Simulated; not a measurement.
# Angle-resolved view of trilayer T-ZrS2

Wanted: the bands by layer, the work function or ionisation potential, and valence spectra of trilayer T-ZrS2.

Program: an electronic-structure code. Level of theory: DFT, PBEsol, plane-wave PAW, default files, scalar-relativistic, in the first sound run; inputs show where later runs differ. Results are calculated unless marked as measured.

## Step 1: The structure

The structure is trigonal, space group P-3m1 (No. 164). The conventional cell has a = 3.630 Å, b = 3.630 Å, c = 5.850 Å, α = 90.00°, β = 90.00°, γ = 120.00°. Zr has 6 S at 2.55 Å nearest. S has 3 Zr at 2.55 Å nearest. Farther neighbours and most contacts between anions are not listed.

## Step 2: The crystal that the slab is cut from

The crystal itself, as given and without relaxation, is the reference for what the surface changes.

Input file input.yaml:

```yaml
crystal:
  lattice:
    - [3.6299990406, 0.0, 0.0]
    - [-1.8149995203, 3.1436713848, 0.0]
    - [0.0, 0.0, 5.85]
  atoms:
    - { symbol: Zr, position: [0.0, 0.0, 0.0] }
    - { symbol: S, position: [0.6666666667, 0.3333333333, 0.7508] }
    - { symbol: S, position: [0.3333333333, 0.6666666667, 0.2492] }
kpoints:
  mp_grid: { grid: [6, 6, 4] }
scf:
  occupations: { method: fermi_dirac, width: 0.02 }
  n_extra_bands: 4
hamiltonian:
  xc: pbesol
  pseudopotentials: { kind: paw }
output:
  forces: true
  stress: true
```

Command:

```bash
> dft run input.yaml --threads 4 --pin off --max-ram 10240MiB --backend cpu --events-out ev --progress --plain --runs-dir out
```

Numbers of over 12 decimals in the logs are rounded to 6 here.

What it wrote:

```text
scf.n_extra_bands = 4 over 12 filled bands (N_el = 24.0): the run solves 16 bands
Engine: dft, x86_64-unknown-linux-gnu
Pseudopotentials: kind: paw
Pseudopotential: Zr, paw, valence charge 12, recommended cutoff 420 eV (normal), Zr.paw
Pseudopotential: S, paw, valence charge 6, recommended cutoff 420 eV (normal), S.paw
Functional definition: PBEsol
  exchange = pbesol_x
  correlation = pbesol_c
Crystal: 3 atoms, lattice volume = 66.757 Å³
Basis set: ecut = 420 eV, 1303 PW (Γ), exchange–correlation on 50×50×80 points (8 copies of the dense FFT grid, shifted against one another)
Bands: 16, of which v1, the nominal top of the filled ones, is band 12 counted from 1 (11 counted from 0)
Symmetry: 12 space group operations
Space group: P-3m1 (ITA 164), of the structure as read, at distance tolerance 4.1e-5 Å
k-points: 24 of 144
Non-local potential: Zr, projectors of the file, l = 0: 3, l = 1: 2, l = 2: 2, l = 3: 2
Non-local potential: S, projectors of the file, l = 0: 2, l = 1: 2, l = 2: 2
PAW form: soft (Blöchl's): semilocal exchange-correlation on the pseudo side does not see the compensation charge
PAW frozen core: Zr, regenerated for the run's functional, and the local potential with it (the file was generated under x = pbe(κ = 0.804, μ = 0.219515), c = pbe(β = 0.066725))
PAW frozen core: S, regenerated for the run's functional, and the local potential with it (the file was generated under x = pbe(κ = 0.804, μ = 0.219515), c = pbe(β = 0.066725))
PAW one-centre angular grid: Zr, 590 points (default); XC on 64 Gauss nodes
PAW one-centre angular grid: S, 110 points (default); XC on 64 Gauss nodes
Initial density: superposition of atomic densities (neutral atoms: chi_scale 0, normalization atom), corrected by the library's trained network
Initial wavefunctions: pseudopotential atomic-orbital guess
Functional: x = pbesol(κ = 0.804, μ = 0.123457), c = pbesol(β = 0.046)
SCF iter   1: F=—  HF=-5903.150435 eV  |F-HF|=—  |Δ(HF+E_count)|=         —  Δρ=5.11e-3  dr2=3.74e-2  ethr=1.77e-3  ⟨swp⟩=6.1  Hψ=2128  notcnv=0
preconditioner: auto → Resta (q_TF=auto, 2.301 Å⁻¹)  ε∞=6.4  [insulator: Δε(μ)=0.653 eV  Ē_g=7.793 eV  σ=0.020 eV  W_gap=1.00  n_scr=22 (ndim 8)  ℏωp=18.2 eV  f_vac=0.013  D(μ)=0.00/eV (n_scr^D=0)  ε∞_Penn≈6.4]
SCF iter   2: F=—  HF=-5903.143065 eV  |F-HF|=—  |Δ(HF+E_count)|=   7.37e-3  Δρ=1.68e-3  dr2=1.92e-3  ethr=1.56e-4  ⟨swp⟩=2.0  Hψ=661  notcnv=0
SCF iter   3: F=—  HF=-5903.142899 eV  |F-HF|=—  |Δ(HF+E_count)|=   1.66e-4  Δρ=8.21e-4  dr2=4.72e-4  ethr=8.01e-6  ⟨swp⟩=2.1  Hψ=558  notcnv=0
SCF iter   4: F=—  HF=-5903.142911 eV  |F-HF|=—  |Δ(HF+E_count)|=   1.24e-5  Δρ=1.26e-4  dr2=1.10e-5  ethr=1.97e-6  ⟨swp⟩=2.4  Hψ=617  notcnv=0
SCF iter   5: F=—  HF=-5903.142975 eV  |F-HF|=—  |Δ(HF+E_count)|=   6.32e-5  Δρ=2.96e-5  dr2=8.25e-7  ethr=4.58e-8  ⟨swp⟩=2.1  Hψ=562  notcnv=0
SCF iter   6: F=-5903.142976 eV  HF=-5903.142976 eV  |F-HF|=3.35e-8  |Δ(HF+E_count)|=   1.21e-6  Δρ=6.47e-6  dr2=5.38e-8  ethr=4.17e-10  ⟨swp⟩=5.0  Hψ=1467  notcnv=0
SCF 1 converged in 6 iterations: F = -5903.142976 eV  dr2 = 5.38e-8
  greatest PAW one-centre occupation: 0.996 electrons in one spin orbital (limit 2), on the Zr atom at site 0 (counted from 0), in its partial waves of l = 0
SCF converged after 6 iterations
Free energy (F): -5903.142976 eV
Harris-Foulkes:  -5903.142976 eV  (|F-HF|=3.35e-8)
Internal energy: -5903.142976 eV  (E = F + TS)
E sigma→0 (E₀):  -5903.142976 eV
Fermi energy:    7.649192 eV
--- Per-component energies (eV) ---
  E_band       = -160.446158
  E_kinetic    = 546.683331
  E_local      = -1280.485624  (includes V_loc(G=0)·N_el)
  E_nonlocal   = 136.674461
  E_hartree    = 446.671759
  E_xc         = -353.538671
  E_vxc        = -366.092014  (∫ρ·V_xc dr)
  E_paw        = -4067.725277  (= ΣΔE_a)
  E_vpaw       = -90.575271  (= ΣTr[D̂ρ^β])
  E_aug_tail   = 0.000025  (compensation charges beyond the density's cutoff)
  E_ewald      = -1331.712599
  E_core_change = 0.289619  (= ΣΔE_core)
  E_smearing   = -0.000000  (= −TS)
  E_closure    = 0.000000  (closes the sum)
  Σ components = -5903.142976   (vs F -5903.142976, Δ=0.00e0)
--- Forces (eV/Å), atoms counted from 1 ---
  atom   1  Zr     0.00000000     0.00000000     0.00000000
  atom   2  S      0.00000000     0.00000000     0.08593161
  atom   3  S      0.00000000    -0.00000000    -0.08593161
  max |Σ_I F_I| component: 9.25e-18 eV/Å
--- Stress (GPa, compression-positive) ---
       -0.234857       0.000000      -0.000000
        0.000000      -0.234857      -0.000000
       -0.000000      -0.000000      -0.438337
  P = ⅓ Tr σ = -0.3027 GPa (-3.027 kbar)
```

It took 0.66 s on 4 threads of Intel Xeon 6975P-C (Granite Rapids), shared host; peak memory 0.46 GiB; 1.6 s of CPU time.

The column dr2 measures how far the density is from self-consistency, as an energy; F and HF (Harris–Foulkes) agree once it is small.

Numbers from this step:

| Item | Value |
| --- | --- |
| free energy | -5903.1430 eV |
| Fermi energy | 7.649 eV |
| gap by band count | 0.7285 eV |
| symmetry operations | 12 |
| pressure | -0.3027 GPa |

The run ends at a pressure of -0.30 GPa, with forces up to 0.086 eV/Å.

## Step 3: Relaxing the atoms

System of this step: ZrS2. The cell holds 9 atoms: 6 S and 3 Zr. Cell: a = 3.630 Å, b = 3.630 Å, c = 29.616 Å, α = 90.0°, β = 90.0°, γ = 120.0°. It derives from ZrS2. How the cell was made: sheets cut from a layered crystal; 3 sheets. Regions: L1, 1 atom (1 S); L2, 1 atom (1 Zr); L3, 1 atom (1 S); mid, 1 atom (1 Zr); rest, 5 atoms (4 S and 1 Zr). Vacuum lies along c.

The cut or typed positions aren't at rest, and spectra shift with geometry, so the relaxation comes first. A dispersion term is on, which sets the spacing of the sheets.

Input file input.yaml:

```yaml
crystal:
  lattice:
    - [3.629999041, 0.0, 0.0]
    - [-1.81499952, 3.143671385, 0.0]
    - [0.0, 0.0, 29.61564]
  atoms:
    - { symbol: S, position: [0.333333333, 0.666666667, 0.746755431] }
    - { symbol: Zr, position: [0.0, 0.0, 0.697530764] }
    - { symbol: S, position: [0.666666667, 0.333333333, 0.648306098] }
    - { symbol: S, position: [0.333333333, 0.666666667, 0.549224666] }
    - { symbol: Zr, position: [0.0, 0.0, 0.5] }
    - { symbol: S, position: [0.666666667, 0.333333333, 0.450775334] }
    - { symbol: S, position: [0.333333333, 0.666666667, 0.351693902] }
    - { symbol: Zr, position: [0.0, 0.0, 0.302469236] }
    - { symbol: S, position: [0.666666667, 0.333333333, 0.253244569] }
kpoints:
  mp_grid: { grid: [6, 6, 1] }
scf:
  occupations: { method: fermi_dirac, width: 0.02 }
  n_extra_bands: 9
hamiltonian:
  xc: pbesol
  pseudopotentials: { kind: paw }
  dispersion: d3bj
output:
  forces: true
  write_potential: true
  volumetric_format: []
relax:
  f_tol: 0.03
  max_steps: 45
```

What it wrote:

```text
[...]
Crystal: 9 atoms, lattice volume = 337.960 Å³
Basis set: ecut = 420 eV, 6507 PW (Γ), exchange–correlation on 50×50×400 points (8 copies of the dense FFT grid, shifted against one another)
Bands: 45, of which v1, the nominal top of the filled ones, is band 36 counted from 1 (35 counted from 0)
Symmetry: 12 space group operations
[...]
k-points: 7 of 36
[...]
SCF iter   1: F=—  HF=-17711.919936 eV  |F-HF|=—  |Δ(HF+E_count)|=         —  Δρ=3.93e-3  dr2=1.20e-1  ethr=1.77e-3  ⟨swp⟩=6.6  Hψ=1314  notcnv=0
[...]
SCF iter   6: F=-17711.902702 eV  HF=-17711.902702 eV  |F-HF|=3.16e-8  |Δ(HF+E_count)|=   1.35e-5  Δρ=2.29e-5  dr2=2.19e-6  ethr=3.12e-8  ⟨swp⟩=12.3  Hψ=2806  notcnv=0
SCF 1 converged in 6 iterations: F = -17711.902702 eV  dr2 = 2.19e-6
  Residual-converged pass: ⟨swp⟩=1.1  Hψ=344  notcnv=0  max |occ|·‖R‖ = 6.9e-9 eV (tolerance 1.0e-8 eV)  dr2=2.19e-6  dr2_onsite=1.11e-7  max |Δocc| = 1.1e-21
[...]
relax step   1: F+E_penalty+E_count = -17711.90270180 eV  Δ(F+E_penalty+E_count) = +0.000e0 eV  max|allowed force component| = 1.612e-1 eV/Å  Δτ_max = 0.0000 Å  (6 SCF iters, dr2 threshold 2.25e-5 eV, accepted)
[...]
iter 1 solved again at ethr=5.18e-4 eV; its pass at ethr=3.10e-3 eV (dr2=3.73e-1 eV) is discarded
[...]
SCF iter   7: F=-17711.951848 eV  HF=-17711.951848 eV  |F-HF|=6.27e-7  |Δ(HF+E_count)|=   2.73e-6  Δρ=1.04e-5  dr2=1.56e-6  ethr=2.26e-9  ⟨swp⟩=11.6  Hψ=2600  notcnv=0
SCF 2 converged in 7 iterations: F = -17711.951848 eV  dr2 = 1.56e-6
relax step   2: F+E_penalty+E_count = -17711.95184752 eV  Δ(F+E_penalty+E_count) = -4.915e-2 eV  max|allowed force component| = 1.238e-1 eV/Å  Δτ_max = 0.1944 Å  (7 SCF iters, dr2 threshold 1.62e-6 eV, accepted)
[...]
SCF iter   8: F=-17711.966417 eV  HF=-17711.966417 eV  |F-HF|=1.40e-8  |Δ(HF+E_count)|=   2.56e-7  Δρ=3.54e-6  dr2=1.11e-7  ethr=1.33e-9  ⟨swp⟩=11.1  Hψ=2397  notcnv=0
SCF 3 converged in 8 iterations: F = -17711.966417 eV  dr2 = 1.11e-7
relax step   3: F+E_penalty+E_count = -17711.96641727 eV  Δ(F+E_penalty+E_count) = -1.457e-2 eV  max|allowed force component| = 1.020e-1 eV/Å  Δτ_max = 0.1948 Å  (8 SCF iters, dr2 threshold 9.57e-7 eV, accepted)
[...]
relax step   4: F+E_penalty+E_count = -17711.96942483 eV  Δ(F+E_penalty+E_count) = -3.008e-3 eV  max|allowed force component| = 1.016e-2 eV/Å  Δτ_max = 0.0476 Å  (5 SCF iters, dr2 threshold 6.13e-6 eV, accepted)
[...]
SCF iter   5: F=-17711.969428 eV  HF=-17711.969428 eV  |F-HF|=9.50e-10  |Δ(HF+E_count)|=   2.64e-8  Δρ=1.64e-6  dr2=9.69e-9  ethr=1.39e-10  ⟨swp⟩=8.4  Hψ=2284  notcnv=0
SCF 5 converged in 5 iterations: F = -17711.969428 eV  dr2 = 9.69e-9
relax step   5: F+E_penalty+E_count = -17711.96942771 eV  Δ(F+E_penalty+E_count) = -2.873e-6 eV  max|allowed force component| = 9.267e-3 eV/Å  Δτ_max = 0.0000 Å  (5 SCF iters, accepted)
NSCF: frozen V_eff on 7 k-points
the band table was solved once a step of the walk had ended and its energy, with any forces and stress, was formed, with the checks that follow a solve (1627 applications of the Hamiltonian). They found nothing against the state; the energy, forces and stress were not computed again (output.eigenvalues in the input reference)
SCF converged after 5 iterations
Free energy (F): -17711.969428 eV
[...]
Internal energy: -17711.969428 eV  (E = F + TS)
E sigma→0 (E₀):  -17711.969428 eV
Fermi energy:    2.156369 eV
[...]
--- Forces (eV/Å), atoms counted from 1 ---
  atom   1  S      0.00000000    -0.00000000     0.00349201
  atom   2  Zr     0.00000000     0.00000000    -0.00170129
  atom   3  S     -0.00000000     0.00000000    -0.00816493
  atom   4  S      0.00000000    -0.00000000     0.00926718
  atom   5  Zr     0.00000000    -0.00000000     0.00000000
  atom   6  S     -0.00000000     0.00000000    -0.00926718
  atom   7  S      0.00000000    -0.00000000     0.00816493
  atom   8  Zr     0.00000000    -0.00000000     0.00170129
  atom   9  S     -0.00000000     0.00000000    -0.00349201
  max |Σ_I F_I| component: 1.86e-17 eV/Å
--- Band table (eV; the first three rows and the last of 7) ---
  k-point 0: bands = [... 32 lower, 1.5988, 1.6791, 1.6791, 1.7252, 3.2170, 3.2170, 3.2510, 3.2510, ... 5 higher]
  k-point 1: bands = [... 32 lower, 0.9983, 1.1090, 1.2605, 1.6652, 3.2145, 3.2594, 3.2832, 4.0073, ... 5 higher]
  k-point 2: bands = [... 32 lower, 0.6173, 0.7492, 0.7756, 1.2156, 2.8079, 2.8609, 2.8987, 4.7482, ... 5 higher]
  k-point 6: bands = [... 32 lower, -0.0765, -0.0765, 0.0131, 0.3178, 3.9339, 4.0092, 4.0654, 4.6299, ... 5 higher]
--- Relaxed structure (5 steps of the walk, 5 accepted, 0 SCFs on fresh bases) ---
  F+E_penalty+E_count = -17711.96942771 eV   max|allowed force component| = 9.267e-3 eV/Å
  atoms:
    - { symbol: S, position: [0.333333, 0.666667, 0.735497] }
    - { symbol: Zr, position: [0, 0, 0.686779] }
    - { symbol: S, position: [0.666667, 0.333333, 0.638053] }
    - { symbol: S, position: [0.333333, 0.666667, 0.548637] }
    - { symbol: Zr, position: [0, 0, 0.500000] }
    - { symbol: S, position: [0.666667, 0.333333, 0.451363] }
    - { symbol: S, position: [0.333333, 0.666667, 0.361947] }
    - { symbol: Zr, position: [0, 0, 0.313221] }
    - { symbol: S, position: [0.666667, 0.333333, 0.264503] }
```

Elapsed: 9.6 s, on 4 threads; peak memory 0.92 GiB; 32 s of CPU time.

The steps of the relaxation:

```tsv
step	energy less that of the first step (eV)	largest force component (eV/Å)
1	0.0000	0.1612
2	-0.0491	0.1238
3	-0.0637	0.1020
4	-0.0667	0.0102
5	-0.0667	0.0093
```

Forces are held to the 12 operations that the run works with; a distortion that breaks them can't arise in this run.

The atoms that moved most (Å):

```tsv
atom	dx	dy	dz	length
S1	0.000	0.000	-0.333	0.333
S9	0.000	0.000	0.333	0.333
Zr2	0.000	0.000	-0.318	0.318
Zr8	0.000	0.000	0.318	0.318
S3	0.000	0.000	-0.304	0.304
S7	0.000	0.000	0.304	0.304
S6	0.000	0.000	0.017	0.017
S4	0.000	0.000	-0.017	0.017
```

A gap read on the k-mesh alone can miss the band edges.

Numbers from this step:

```yaml
free_energy: -17711.9694 eV
fermi_energy: 2.156 eV
gap_on_the_k_mesh: 0.8765 eV
ionisation_potential_upper_face: 6.297 eV
upper_vacuum_level_less_the_lowest_empty_level_kohn_sham_affinity: 5.420 eV
ionisation_potential_lower_face: 6.297 eV
```

The relaxation ends 7.4 meV an atom lower, with a largest force component of 0.0093 eV/Å.

## Step 4: Bands by layer

The main run: bands along the zone's path, each state's share in the top and middle regions, the DOS and the planar potential.

Input file input.yaml:

```yaml
crystal:
  lattice:
    - [3.6299990409, -3.0e-10, 0.0]
    - [-1.8149995202, 3.1436713853, 0.0]
    - [0.0, 0.0, 29.61564]
  atoms:
    - { symbol: S, position: [0.3333333333, 0.6666666667, 0.7354968347] }
    - { symbol: Zr, position: [0.0, 0.0, 0.6867792862] }
    - { symbol: S, position: [0.6666666667, 0.3333333333, 0.6380526416] }
    - { symbol: S, position: [0.3333333333, 0.6666666667, 0.5486367342] }
    - { symbol: Zr, position: [0.0, 0.0, 0.5] }
    - { symbol: S, position: [0.6666666667, 0.3333333333, 0.4513632658] }
    - { symbol: S, position: [0.3333333333, 0.6666666667, 0.3619473584] }
    - { symbol: Zr, position: [0.0, 0.0, 0.3132207138] }
    - { symbol: S, position: [0.6666666667, 0.3333333333, 0.2645031653] }
kpoints:
  mp_grid: { grid: [12, 12, 1] }
scf:
  occupations: { method: fermi_dirac, width: 0.02 }
  n_extra_bands: 12
hamiltonian:
  xc: pbesol
  pseudopotentials: { kind: paw }
output:
  forces: true
  write_potential: true
  volumetric_format: []
  efg: { contact_densities: true }
  dos:
    projected: true
    de: 0.05
    e_range: [-30, 12]
    method: { smearing: { sigma: 0.12, scheme: gaussian } }
  eigenstates:
    kpoints:
      - [0.33333333, 0.33333333, 0.0]
      - [0.31666667, 0.31666667, 0.0]
      - [0.3, 0.3, 0.0]
      - [0.28333333, 0.28333333, 0.0]
      - [0.26666667, 0.26666667, 0.0]
      - [0.25, 0.25, 0.0]
      # [... 40 more points ...]
      - [0.36666667, 0.26666667, 0.0]
      - [0.35, 0.3, 0.0]
    e_range: [-8.0, 6.0]
    unfold:
      supercell_matrix: [[1, 0, 0], [0, 1, 0], [0, 0, 1]]
      layers:
        axis: 3
        edges: [0.12944, 0.337584, 0.426918, 0.573082, 0.662415, 0.87056]
```

What it wrote:

```text
[...]
Zr: output.efg is read without spin–orbit coupling, which moves field gradients at and beside such atoms by some per cent and up to a factor of two; PAW files take it under magnetization.noncollinear and magnetization.spin_orbit
[...]
Crystal: 9 atoms, lattice volume = 337.960 Å³
Basis set: ecut = 420 eV, 6507 PW (Γ), exchange–correlation on 50×50×400 points (8 copies of the dense FFT grid, shifted against one another)
Bands: 48, of which v1, the nominal top of the filled ones, is band 36 counted from 1 (35 counted from 0)
Symmetry: 12 space group operations
[...]
k-points: 19 of 144
[...]
SCF iter   1: F=—  HF=-17709.390788 eV  |F-HF|=—  |Δ(HF+E_count)|=         —  Δρ=4.13e-3  dr2=1.29e-1  ethr=1.77e-3  ⟨swp⟩=6.9  Hψ=3896  notcnv=0  defer=2
[...]
SCF iter   9: F=-17709.372618 eV  HF=-17709.372618 eV  |F-HF|=1.44e-8  |Δ(HF+E_count)|=   5.53e-9  Δρ=1.17e-6  dr2=1.94e-8  ethr=1.39e-10  ⟨swp⟩=18.5  Hψ=7017  notcnv=0
SCF 1 converged in 9 iterations: F = -17709.372618 eV  dr2 = 1.94e-8
[...]
SCF converged after 9 iterations
Free energy (F): -17709.372618 eV
[...]
Internal energy: -17709.372618 eV  (E = F + TS)
E sigma→0 (E₀):  -17709.372618 eV
Fermi energy:    2.187538 eV
[...]
--- Forces (eV/Å), atoms counted from 1 ---
  atom   1  S      0.00000000    -0.00000000     0.07754532
  atom   2  Zr     0.00000000     0.00000000     0.08667501
  atom   3  S      0.00000000     0.00000000     0.01836187
  atom   4  S     -0.00000000    -0.00000000     0.01273001
  atom   5  Zr     0.00000000    -0.00000000     0.00000000
  atom   6  S      0.00000000     0.00000000    -0.01273001
  atom   7  S     -0.00000000    -0.00000000    -0.01836187
  atom   8  Zr    -0.00000000    -0.00000000    -0.08667501
  atom   9  S     -0.00000000     0.00000000    -0.07754532
  max |Σ_I F_I| component: 1.11e-16 eV/Å
--- PAW observables at the nuclei: V_zz in 10²¹ V/m², potentials from the cell's mean, atoms counted from 1 ---
  atom   1  S  V_zz =    -0.370597   η = 0.0000   by run symmetry: allowed
            electrostatic potential = -1628.399524 V   contact ρ = 19700.989833 e/Å³
  atom   2  Zr V_zz =    -1.372761   η = 0.0000   by run symmetry: allowed
            electrostatic potential = -5914.831813 V   contact ρ = 489715.050996 e/Å³
  atom   3  S  V_zz =    +0.211238   η = 0.0000   by run symmetry: allowed
            electrostatic potential = -1628.310863 V   contact ρ = 19701.346103 e/Å³
  atom   4  S  V_zz =    +0.207240   η = 0.0000   by run symmetry: allowed
            electrostatic potential = -1628.307239 V   contact ρ = 19701.343488 e/Å³
  atom   5  Zr V_zz =    -1.361818   η = 0.0000   by run symmetry: allowed
            electrostatic potential = -5914.847756 V   contact ρ = 489714.796443 e/Å³
  atom   6  S  V_zz =    +0.207240   η = 0.0000   by run symmetry: allowed
            electrostatic potential = -1628.307239 V   contact ρ = 19701.343488 e/Å³
  atom   7  S  V_zz =    +0.211238   η = 0.0000   by run symmetry: allowed
            electrostatic potential = -1628.310863 V   contact ρ = 19701.346103 e/Å³
  atom   8  Zr V_zz =    -1.372761   η = 0.0000   by run symmetry: allowed
            electrostatic potential = -5914.831813 V   contact ρ = 489715.050996 e/Å³
  atom   9  S  V_zz =    -0.370597   η = 0.0000   by run symmetry: allowed
            electrostatic potential = -1628.399524 V   contact ρ = 19700.989833 e/Å³
--- Band table (eV; the first three rows and the last of 19) ---
  k-point 0: bands = [... 32 lower, 1.5939, 1.6742, 1.6742, 1.7215, 3.2214, 3.2214, 3.2556, 3.2556, ... 8 higher]
  k-point 1: bands = [... 32 lower, 1.2371, 1.3771, 1.4732, 1.7566, 3.2819, 3.3287, 3.3628, 3.4813, ... 8 higher]
  k-point 2: bands = [... 32 lower, 0.9950, 1.1058, 1.2569, 1.6614, 3.2176, 3.2628, 3.2867, 4.0101, ... 8 higher]
  k-point 18: bands = [... 32 lower, -0.0784, -0.0784, 0.0096, 0.3142, 3.9387, 4.0146, 4.0709, 4.6326, ... 8 higher]
```

Run time: 16 s. Hardware: 4 threads; peak memory 1.1 GiB.

This step gave:

```
free energy                                                         : -17709.3726 eV
Fermi energy                                                        : 2.188 eV
gap on the k-mesh                                                   : 0.8480 eV
zero of energy                                                      : valence-band maximum
share of occupied states in no projected shell                      : 0.0062 of the occupied states in the window
ionisation potential, upper face                                    : 6.265 eV
upper vacuum level less the lowest empty level (Kohn–Sham affinity) : 5.417 eV
ionisation potential, lower face                                    : 6.265 eV
```

[end of part 1 of 3]

[Logs are printed without paths, hosts, clocks, repeated set-up lines and the standing remarks that a program may print on its own settings, such as how far it seeks lower states.]

[Hosts, paths, dates, database ids (printed as entryN), source tags and the programs' standing remarks are cut or masked in the printed files.]

[Maps of the electrostatic potential energy from the program leave out the sawtooth potential of an applied field or a dipole correction, so their vacuum need not be flat; work functions include it.]
